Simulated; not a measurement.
# Gaps and forces of liquid aqueous KCl at 333 K (171 atoms) up the ladder of functionals

Wanted: a ladder of functionals for liquid aqueous KCl at 333 K (171 atoms) at one geometry.

Program: an electronic-structure code. Level of theory: Kohn-Sham DFT, PBE, PAW (set soft_2), plane waves. Results are calculated unless marked as measured.

### 1. The starting structure

The cell holds 171 atoms: 53 O, 106 H, 6 K and 6 Cl. Its edges and angles: a = 12.480 Å, b = 12.480 Å, c = 12.480 Å, α = 90.0°, β = 90.0°, γ = 90.0°. 53 H2O, 6 K+, 6 Cl- placed at random, at 1.2 g/cm³; overlaps pushed apart, then 10 ps at 433 K with Joung-Cheatham ions (J. Phys. Chem. B 112, 9020 (2008)); SPC/E water (Berendsen, Grigera and Straatsma, J. Phys. Chem. 91, 6269 (1987)). Snapshot after 20 ps at 333 K and fixed volume. The starting density is a measured one.

What the set-up can't give: The network of contacts between molecules at the start is that of the classical potential that made the cell, and needn't be the one that DFT or experiment would give. The functional has no dispersion term, which matters for the binding between molecules or layers. The Brillouin zone is sampled at Γ only, in a cell whose shortest periodic width is 12 Å.

### 2. Plane-wave single point

This run is the reference for what follows, at a cutoff of 420 eV.

The input, input.yaml:

```yaml
crystal:
  lattice:
    - [12.48006, 0.0, 0.0]
    - [0.0, 12.48006, 0.0]
    - [0.0, 0.0, 12.48006]
  atoms:
    - { symbol: O, position: [0.94714, 0.23045, 0.78445] }
    - { symbol: H, position: [0.97473, 0.18509, 0.84446] }
    - { symbol: H, position: [0.87291, 0.20714, 0.7653] }
    - { symbol: O, position: [0.33558, 0.47612, 0.59722] }
    - { symbol: H, position: [0.26323, 0.50457, 0.57784] }
    - { symbol: H, position: [0.35024, 0.4095, 0.55518] }
    - { symbol: O, position: [0.6702, 0.83154, 0.71399] }
    - { symbol: H, position: [0.59469, 0.85379, 0.69903] }
    - { symbol: H, position: [0.70679, 0.88843, 0.75695] }
    - { symbol: O, position: [0.62016, 0.91961, 0.12606] }
    - { symbol: H, position: [0.63868, 0.89108, 0.19861] }
    - { symbol: H, position: [0.54451, 0.94601, 0.12625] }
    - { symbol: O, position: [0.70582, 0.26897, 0.08081] }
    - { symbol: H, position: [0.78042, 0.24021, 0.07551] }
    - { symbol: H, position: [0.6537, 0.21226, 0.05873] }
    - { symbol: O, position: [0.19562, 0.03157, 0.12451] }
    - { symbol: H, position: [0.13241, 0.03296, 0.07529] }
    - { symbol: H, position: [0.17876, 0.0733, 0.19081] }
    - { symbol: O, position: [0.16472, 0.57877, 0.5389] }
    - { symbol: H, position: [0.17958, 0.65706, 0.54724] }
    - { symbol: H, position: [0.15983, 0.56065, 0.461] }
    - { symbol: O, position: [0.99372, 0.16028, 0.3512] }
    - { symbol: H, position: [0.99132, 0.10031, 0.40428] }
    - { symbol: H, position: [0.07001, 0.17971, 0.33628] }
    - { symbol: O, position: [0.28303, 0.49456, 0.82009] }
    - { symbol: H, position: [0.28919, 0.46916, 0.74434] }
    - { symbol: H, position: [0.30722, 0.5708, 0.82475] }
    - { symbol: O, position: [0.24412, 0.02192, 0.85494] }
    - { symbol: H, position: [0.194, 0.04955, 0.91102] }
    - { symbol: H, position: [0.21815, 0.95085, 0.82858] }
    - { symbol: O, position: [0.68173, 0.65252, 0.3171] }
    - { symbol: H, position: [0.75204, 0.69038, 0.31053] }
    [... 133 atom lines left out ...]
    - { symbol: Cl, position: [0.04953, 0.12863, 0.9638] }
    - { symbol: Cl, position: [0.216, 0.23678, 0.30543] }
    - { symbol: Cl, position: [0.35884, 0.75, 0.87782] }
    - { symbol: Cl, position: [0.73099, 0.12483, 0.74595] }
    - { symbol: Cl, position: [0.42933, 0.85058, 0.46422] }
    - { symbol: Cl, position: [0.91782, 0.75798, 0.29075] }
kpoints:
  mp_grid: { grid: [1, 1, 1] }
hamiltonian:
  xc: pbe
scf:
  occupations: { method: gaussian, width: 0.025 }
output:
  forces: true
  stress: true
  populations: true
  dos:
    method: { smearing: { sigma: 0.08 } }
    de: 0.1
    projected: { site_lists: { Cl: [Cl], H: [H], K: [K], O: [O] } }
  eigenvalues: true
  write_density: true
  write_potential: true
  volumetric_format: npy
```

Command:

```console
$ dft run input.yaml --threads 10 --pin off --max-ram 102400MiB --backend cuda --events-out ev --progress --plain --runs-dir out
```

Numbers of over 12 decimals in the logs are rounded to 6 here.

Output:

```text
Engine: dft, x86_64-unknown-linux-gnu
Pseudopotentials: kind: paw
Pseudopotential: O, paw, valence charge 6, recommended cutoff 420 eV (normal), O.paw
Pseudopotential: H, paw, valence charge 1, recommended cutoff 420 eV (normal), H.paw
Pseudopotential: K, paw, valence charge 9, recommended cutoff 420 eV (normal), K.paw
Pseudopotential: Cl, paw, valence charge 7, recommended cutoff 420 eV (normal), Cl.paw
Functional definition: PBE
  parameter kappa = 0.804
  parameter beta = 0.066725
  exchange = pbe_x(kappa = kappa, mu = beta*pi^2/3)
  correlation = pbe_c(beta = beta)
device memory: the entry about to start is reckoned to put 5.1 GiB on a device that reports 78.6 GiB free
GPU FFT provider: cuFFT
GPU libraries: cuBLAS 13.8.2, cuFFT 12.4.0, cuSOLVER 12.3.4
Crystal: 171 atoms, lattice volume = 1943.793 Å³
Basis set: ecut = 420 eV, 37993 PW (Γ), exchange–correlation on 180×180×180 points (8 copies of the dense FFT grid, shifted against one another)
Bands: 431, of which v1, the nominal top of the filled ones, is band 260 counted from 1 (259 counted from 0)
Symmetry: 1 space group operations
Space group: P1 (ITA 1), of the structure as read, at distance tolerance 1.2e-4 Å
k-points: 1
Non-local potential: O, projectors of the file, l = 0: 2, l = 1: 2, l = 2: 1
Non-local potential: H, projectors of the file, l = 0: 2, l = 1: 1
Non-local potential: K, projectors of the file, l = 0: 3, l = 1: 2, l = 2: 2
Non-local potential: Cl, projectors of the file, l = 0: 2, l = 1: 2, l = 2: 2
PAW form: soft (Blöchl's): semilocal exchange-correlation on the pseudo side does not see the compensation charge
PAW one-centre angular grid: O, 110 points (default); XC on 64 Gauss nodes
PAW one-centre angular grid: H, 110 points (default); XC on 64 Gauss nodes
PAW one-centre angular grid: K, 110 points (default); XC on 64 Gauss nodes
PAW one-centre angular grid: Cl, 110 points (default); XC on 64 Gauss nodes
Initial density: superposition of atomic densities (neutral atoms: chi_scale 0, normalization atom), corrected by the library's trained network
Initial wavefunctions: pseudopotential atomic-orbital guess
GPU buffer pool allocated for 729000 grid points (all kernels)
GPU transforms: local potential and band sums: pruned to the plane-wave sphere, on 81×81×81
Functional: x = pbe(κ = 0.804, μ = 0.219515), c = pbe(β = 0.066725)
SCF iter   1: F=—  HF=-47502.735586 eV  |F-HF|=—  |Δ(HF+E_count)|=         —  Δρ=2.60e-3  dr2=1.57e-1  ethr=1.77e-3  ⟨swp⟩=6.0  Hψ=2000  notcnv=0  defer=105
preconditioner: auto → Resta (q_TF=auto, 2.190 Å⁻¹)  ε∞=2.3  [insulator: Δε(μ)=3.999 eV  Ē_g=16.881 eV  σ=0.025 eV  W_gap=1.00  n_scr=340 (ndim 8)  ℏωp=19.0 eV  f_vac=0.233  D(μ)=0.00/eV (n_scr^D=0)  ε∞_Penn≈2.3]
SCF iter   2: F=—  HF=-47502.654893 eV  |F-HF|=—  |Δ(HF+E_count)|=   8.07e-2  Δρ=1.30e-3  dr2=3.39e-2  ethr=3.02e-5  ⟨swp⟩=2.0  Hψ=704  notcnv=0  defer=165
SCF iter   3: F=—  HF=-47502.629521 eV  |F-HF|=—  |Δ(HF+E_count)|=   2.54e-2  Δρ=5.46e-4  dr2=8.86e-3  ethr=6.53e-6  ⟨swp⟩=2.0  Hψ=526  notcnv=0  defer=165
SCF iter   4: F=—  HF=-47502.626920 eV  |F-HF|=—  |Δ(HF+E_count)|=   2.60e-3  Δρ=1.62e-4  dr2=5.99e-4  ethr=1.70e-6  ⟨swp⟩=2.0  Hψ=480  notcnv=0  defer=165
SCF iter   5: F=—  HF=-47502.626689 eV  |F-HF|=—  |Δ(HF+E_count)|=   2.30e-4  Δρ=7.28e-5  dr2=8.82e-5  ethr=1.15e-7  ⟨swp⟩=2.0  Hψ=516  notcnv=0  defer=165
SCF iter   6: F=—  HF=-47502.630173 eV  |F-HF|=—  |Δ(HF+E_count)|=   3.48e-3  Δρ=3.19e-5  dr2=1.42e-5  ethr=1.70e-8  ⟨swp⟩=2.0  Hψ=681  notcnv=0  defer=165
SCF iter   7: F=—  HF=-47502.630172 eV  |F-HF|=—  |Δ(HF+E_count)|=   7.69e-7  Δρ=6.20e-6  dr2=7.65e-7  ethr=2.74e-9  ⟨swp⟩=2.0  Hψ=510  notcnv=0  defer=165
SCF iter   8: F=—  HF=-47502.630173 eV  |F-HF|=—  |Δ(HF+E_count)|=   5.75e-7  Δρ=3.21e-6  dr2=1.75e-7  ethr=1.92e-11  ⟨swp⟩=23.0  Hψ=4173  notcnv=0
SCF iter   9: F=-47502.630173 eV  HF=-47502.630173 eV  |F-HF|=3.97e-9  |Δ(HF+E_count)|=   2.07e-9  Δρ=1.02e-6  dr2=1.79e-8  ethr=1.92e-11  ⟨swp⟩=12.0  Hψ=2988  notcnv=0
SCF 1 converged in 9 iterations: F = -47502.630173 eV  dr2 = 1.79e-8
  greatest PAW one-centre occupation: 0.987 electrons in one spin orbital (limit 2), on the K atom at site 159 (counted from 0), in its partial waves of l = 0
WARN: The input density's exchange-correlation potential varies sharply where the density is thin. Do not read a vacuum level from v_tot or v_xc, or from such a field of the output density. On a cell that repeats whose density bears no net charge and no dipole along the vacuum's axis use v_es (v_loc + v_h of the components); [...]
SCF converged after 9 iterations
Free energy (F): -47502.630173 eV
Harris-Foulkes:  -47502.630173 eV  (|F-HF|=3.97e-9)
Internal energy: -47502.630173 eV  (E = F + TS)
E sigma→0 (E₀):  -47502.630173 eV
Fermi energy:    0.620841 eV
--- Per-component energies (eV) ---
  E_band       = -4822.219549
  E_kinetic    = 13191.362278
  E_local      = -38667.103096  (includes V_loc(G=0)·N_el)
  E_nonlocal   = 2971.884665
  E_hartree    = 13850.814078
  E_xc         = -6268.045454
  E_vxc        = -7873.704672  (∫ρ·V_xc dr)
  E_paw        = -17106.608416  (= ΣΔE_a)
  E_vpaw       = -2146.290816  (= ΣTr[D̂ρ^β])
  E_aug_tail   = 0.009700  (compensation charges beyond the density's cutoff)
  E_ewald      = -15474.943927
  E_smearing   = -0.000000  (= −TS)
  E_closure    = -0.000000  (closes the sum)
  Σ components = -47502.630173   (vs F -47502.630173, Δ=0.00e0)
--- Forces (eV/Å), atoms counted from 1 ---
  atom   1  O     -0.20253746     0.44894516    -0.49116188
  atom   2  H     -0.52677955     0.00792106    -0.53396262
  atom   3  H      0.42937500    -0.14456417     0.45731005
  atom   4  O      0.11485551    -0.53456247     0.54523866
  atom   5  H      0.58598450     0.00644362    -0.17547893
  atom   6  H     -0.13187694     0.63481618     0.04389174
  atom   7  O      0.65853214     0.50245882    -0.27705490
  atom   8  H      0.14025164     0.35007281     0.54662268
  atom   9  H     -0.88906670    -0.72882285    -0.56027926
  atom  10  O     -0.11812282     0.13933897     0.06492870
  atom  11  H     -0.63219734     0.46503374    -0.41536031
  atom  12  H      0.57035040    -0.42068148     0.18687783
  atom  13  O      0.34503961    -0.83994225    -0.92465650
  atom  14  H     -1.40302246    -0.17367852    -0.06018465
[...]
atom 170  Cl    -0.24937256    -0.21833845    -0.33715618
  atom 171  Cl     0.23162535     0.20320991     0.18123115
  max |Σ_I F_I| component: 1.96e-5 eV/Å
--- Stress (GPa, compression-positive) ---
       -1.735515      -0.125788      -0.093146
       -0.125788      -1.614607      -0.170529
       -0.093147      -0.170529      -1.286227
  P = ⅓ Tr σ = -1.5454 GPa (-15.454 kbar)
--- Band table (eV) ---
  k-point 0: bands = ["-29.3380", "-29.2171", "-28.9440", "-28.6573", [... 415 levels ...], "10.5293", "10.5776", "10.5944", "10.6635", "10.6897", "10.6991", "10.7430", "10.7810", "10.8018", "10.8482", "10.8728", "10.8925"]
--- Löwdin populations: 171 sites ---
  site symbol       q [e]
     0      O      6.7296
     1      H      0.6554
     2      H      0.6382
[...]
170     Cl      7.6347
  spilling = 0.009558 (of n_electrons = 520.000000)
```

It took 3.5 s on 1 × NVIDIA H100 80GB HBM3 with 10 threads of AMD EPYC 7R13 (Zen 3), shared host; peak memory 1.3 GiB.

In the SCF lines HF is the Harris–Foulkes energy and dr2 the Hartree energy of the density residual, in eV; the loop may stop once dr2 is under the threshold and the program's other checks hold. Hψ counts applications of the Hamiltonian.

That memory is the host's; the program planned up to 5.1 GiB on the GPU.

The program notes that the exchange-correlation potential is rough where the density is thin.

The run gave:

```
free energy                                      : -47502.6302 eV
free energy per atom                             : -277.7932 eV/atom
SCF cycles                                       : 9
pressure                                         : -1.545 GPa
r.m.s. force component                           : 0.527 eV/Å
longest force                                    : 1.59 eV/Å
Fermi energy                                     : 0.6208 eV
gap (highest filled to lowest empty level) : 3.813 eV
spilling of the projection                       : 0.009558
```

The r.m.s. force component of 0.53 eV/Å and the pressure of -1.5 GPa set the scale for the differences below.

(Part 1 of 3 ends here.)

[Logs are printed without paths, hosts, clocks, repeated set-up lines and the standing remarks that a program may print on its own settings, such as how far it seeks lower states.]

[Hosts, paths, dates, database ids (printed as entryN), source tags and the programs' standing remarks are cut or masked in the printed files.]
